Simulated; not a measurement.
# Angle-resolved view of monolayer YCl3, part 2 of 2

How far below the vacuum do the levels of monolayer YCl3 lie, and where along the normal do they sit?

DFT, PBEsol, plane-wave PAW, default files, scalar-relativistic.

So far: The structure; The crystal that the slab is cut from; Relaxing the atoms; Layer-resolved bands, DOS and potential.

## 4. Layer-resolved bands, DOS and potential (continued)

Shapes are the site's partial DOS without matrix elements, which overweights lines from ligand s bands. Emission peaks, by row:

| line | energy (eV) | height (%) |
| --- | --- | --- |
| Cl K-beta | -1.324 | 87.29 |
| Cl K-beta | -0.3739 | 100 |
| Cl K-beta, E along x | -1.374 | 89.77 |
| Cl K-beta, E along x | -0.3739 | 95.9 |
| Cl K-beta, E along y | -1.374 | 89.8 |
| Cl K-beta, E along y | -0.3739 | 95.89 |
| Cl K-beta, E along z | -0.4239 | 108.7 |
| Cl L2,3 | -12.42 | 100 |
| Y L-beta2 | -12.47 | 22.4 |
| Y L-beta2 | -1.474 | 100 |

The spectra weight each projected shell by its atomic cross section (Dirac–Hartree–Slater) and angular factor, for linear light with the analyser at 0° from the polarisation. Broadening, on top of any smearing of the DOS itself: a Gaussian of 0.2 eV and a Lorentzian of 0.05 eV plus 0.03 times the binding energy (full widths), Fermi edge at 20 K. Each atom is damped by exp[−depth/(λ cos θ)], θ = 0° from the normal, λ from the universal curve. Curves are cut 10 eV under the photon energy, above any shell that the free atom's threshold puts out of reach, or at the lower edge of the window: 11.2 eV at 21.2 eV, 22.2 eV at 60 eV, 22.2 eV at 1486.7 eV and 22.2 eV at 9251.7 eV. A star in tables and legends marks shells that hold the states left over by the projection (0.4 % of the filled ones), a stand-in for orbitals that the files don't project on. Dipole terms alone, which is rough above 3 keV; no background, satellites or final-state effects.

Share of each shell in the spectrum's area (%), by photon energy:

```csv
shell,21.2 eV,60 eV,1486.7 eV,9251.7 eV
Cl 3s,0.0,31.7,30.9,47.3
Cl 3p,92.8,49.3,19.9,3.8
Y 4p,0.0,16.9,46.5,47.3
Y 4d,7.2,1.8,2.2,0.3
```

Regions along c: top from 10.1 to 14.5 Å, middle from 8.4 to 9.6 Å.

States with weight above 0.08 nearest the zero at S of the zone, within the window kept, -2.2 to 7.9 eV (levels that the program groups as degenerate share a row):

| E (eV) | weight, total | weight, top | weight, middle |
| --- | --- | --- | --- |
| -0.94 | 1.00 | 0.35 | 0.09 |
| -0.91 | 1.00 | 0.36 | 0.07 |
| -0.75 | 1.00 | 0.32 | 0.11 |
| -0.68 | 1.00 | 0.35 | 0.07 |
| -0.47 | 1.00 | 0.31 | 0.13 |
| -0.34 | 1.00 | 0.36 | 0.07 |
| -0.21 | 1.00 | 0.32 | 0.10 |
| -0.17 | 1.00 | 0.36 | 0.07 |
| -0.04 | 1.00 | 0.34 | 0.07 |
| 0.00 | 1.00 | 0.38 | 0.04 |

States with weight above 0.08 nearest the zero at Γ of the zone, within the window kept, -2.2 to 7.9 eV (levels that the program groups as degenerate share a row):

```csv
E (eV),"weight, total","weight, top","weight, middle"
-1.08,1.00,0.39,0.05
-0.80,1.00,0.27,0.20
-0.80,1.00,0.27,0.20
-0.79,1.00,0.36,0.07
-0.30,1.00,0.29,0.12
-0.23,1.00,0.39,0.03
-0.10,1.00,0.34,0.09
-0.10,1.00,0.34,0.09
-0.05,1.00,0.38,0.04
-0.05,1.00,0.38,0.04
```

States with weight above 0.08 nearest the zero at N of the zone, within the window kept, -2.2 to 7.9 eV (levels that the program groups as degenerate share a row):

| E (eV) | weight, total | weight, top | weight, middle |
| --- | --- | --- | --- |
| -0.94 | 1.00 | 0.35 | 0.09 |
| -0.91 | 1.00 | 0.36 | 0.07 |
| -0.75 | 1.00 | 0.32 | 0.11 |
| -0.68 | 1.00 | 0.35 | 0.07 |
| -0.47 | 1.00 | 0.31 | 0.13 |
| -0.34 | 1.00 | 0.36 | 0.07 |
| -0.21 | 1.00 | 0.32 | 0.10 |
| -0.16 | 1.00 | 0.36 | 0.07 |
| -0.04 | 1.00 | 0.34 | 0.07 |
| 0.00 | 1.00 | 0.38 | 0.04 |

States with weight above 0.08 nearest the zero at P of the zone, within the window kept, -2.2 to 7.9 eV (levels that the program groups as degenerate share a row):

```
E (eV)  weight, total  weight, top  weight, middle
 -0.94           1.00         0.35            0.09
 -0.91           1.00         0.36            0.07
 -0.75           1.00         0.32            0.11
 -0.68           1.00         0.35            0.07
 -0.47           1.00         0.31            0.13
 -0.34           1.00         0.36            0.07
 -0.21           1.00         0.32            0.10
 -0.16           1.00         0.36            0.07
 -0.04           1.00         0.34            0.07
  0.00           1.00         0.38            0.04
```

The largest force component on a free atom is 0.024 eV/Å, so the atoms are at rest for these settings too.

## 5. Maps in the surface zone

Analysers record intensity over the zone at fixed energy, so the same weights are taken on a square grid of wave vectors.

Input file input.yaml:

```yaml
crystal:
  lattice:
    - [6.7559947624, -0.0095597677, 0.0]
    - [-3.366859623, 5.857287162, 0.0]
    - [0.0, 0.0, 17.9700554256]
  atoms:
    - { symbol: Cl, position: [0.8036497677, 0.8036497677, 0.5823886637] }
    - { symbol: Cl, position: [0.5291120255, 0.1665576905, 0.5823263953] }
    - { symbol: Cl, position: [0.1665576905, 0.5291120255, 0.5823263953] }
    - { symbol: "Y", position: [0.8331825765, 0.4997973095, 0.5] }
    - { symbol: "Y", position: [0.4997973095, 0.8331825765, 0.5] }
    - { symbol: Cl, position: [0.1664221955, 0.8038678605, 0.4176736047] }
    - { symbol: Cl, position: [0.8038678605, 0.1664221955, 0.4176736047] }
    - { symbol: Cl, position: [0.5293301183, 0.5293301183, 0.4176113363] }
kpoints:
  mp_grid: { grid: [6, 6, 1] }
scf:
  occupations: { method: fermi_dirac, width: 0.02 }
  n_extra_bands: 15
hamiltonian:
  xc: pbesol
  pseudopotentials: { kind: paw }
output:
  forces: true
  write_potential: true
  volumetric_format: []
  eigenstates:
    kpoints:
      - [0.3010028, -0.2580329, 0.0]
      - [0.3710015, -0.2929169, 0.0]
      - [0.4410003, -0.3278008, 0.0]
      - [-0.4890009, -0.3626848, 0.0]
      - [-0.4190021, -0.3975688, 0.0]
      - [-0.3490034, -0.4324528, 0.0]
      # [... 213 more points ...]
      - [-0.0699988, 0.034884, 0.0]
      - [0.0, 0.0, 0.0]
    e_range: [-3.0, 1.5]
    unfold:
      supercell_matrix: [[1, 0, 0], [0, 1, 0], [0, 0, 1]]
      layers:
        axis: 3
        edges: [0.195018, 0.437054, 0.466611, 0.533389, 0.562945, 0.804981]
```

On the command line:

```
> dft run input.yaml --threads 4 --pin off --max-ram 12288MiB --backend cpu --events-out ev --progress --plain --runs-dir out
```

Elapsed: 1.8 min, on 4 threads of Arm Neoverse V1, shared host; peak memory 4 GiB.

## 6. What came out

| Item | Value |
| --- | --- |
| ionisation potential | 8.32 eV |
| electron affinity (Kohn–Sham) | 3.38 eV |

In words: The valence top of monolayer YCl3 lies 8.32 eV below the vacuum and the lowest empty level 3.38 eV. The gap on the path is direct at S. The scalar-relativistic gap is 0.38 eV wider than in the crystal as given, the usual direction, since the bands that disperse along the stacking narrow in few sheets; relaxation of the sheet may add to it. At 21.2 eV the valence spectrum has its highest listed peaks within 10.8 eV at 0.2 eV (Cl 3p) and 1.5 eV (Cl 3p). At 1486.7 eV the valence spectrum has its highest listed peaks within 13 eV at 0.2 eV (Cl 3p), 1.5 eV (Cl 3p) and 12.4 eV (Cl 3s), and the deeper Y 4p line at 20.2 eV is higher still (without the spin–orbit splitting that a measurement shows). The shell named is the one with most of the intensity, cross sections included, not always the one with most states there. In the main run, from 1486.7 eV towards hard X-rays the Cl 3s share grows by 16 points, as its cross section falls more slowly with photon energy than those of the shells it gains on. The affinity uses the Kohn–Sham gap, which is too small, so the true affinity is lower and the true ionisation potential usually higher.

[Logs are printed without paths, hosts, clocks, repeated set-up lines and the standing remarks that a program may print on its own settings, such as how far it seeks lower states.]

[Hosts, paths, dates, database ids (printed as entryN), source tags and the programs' standing remarks are cut or masked in the printed files.]

[Maps of the electrostatic potential energy from the program leave out the sawtooth potential of an applied field or a dipole correction, so their vacuum need not be flat; work functions include it.]
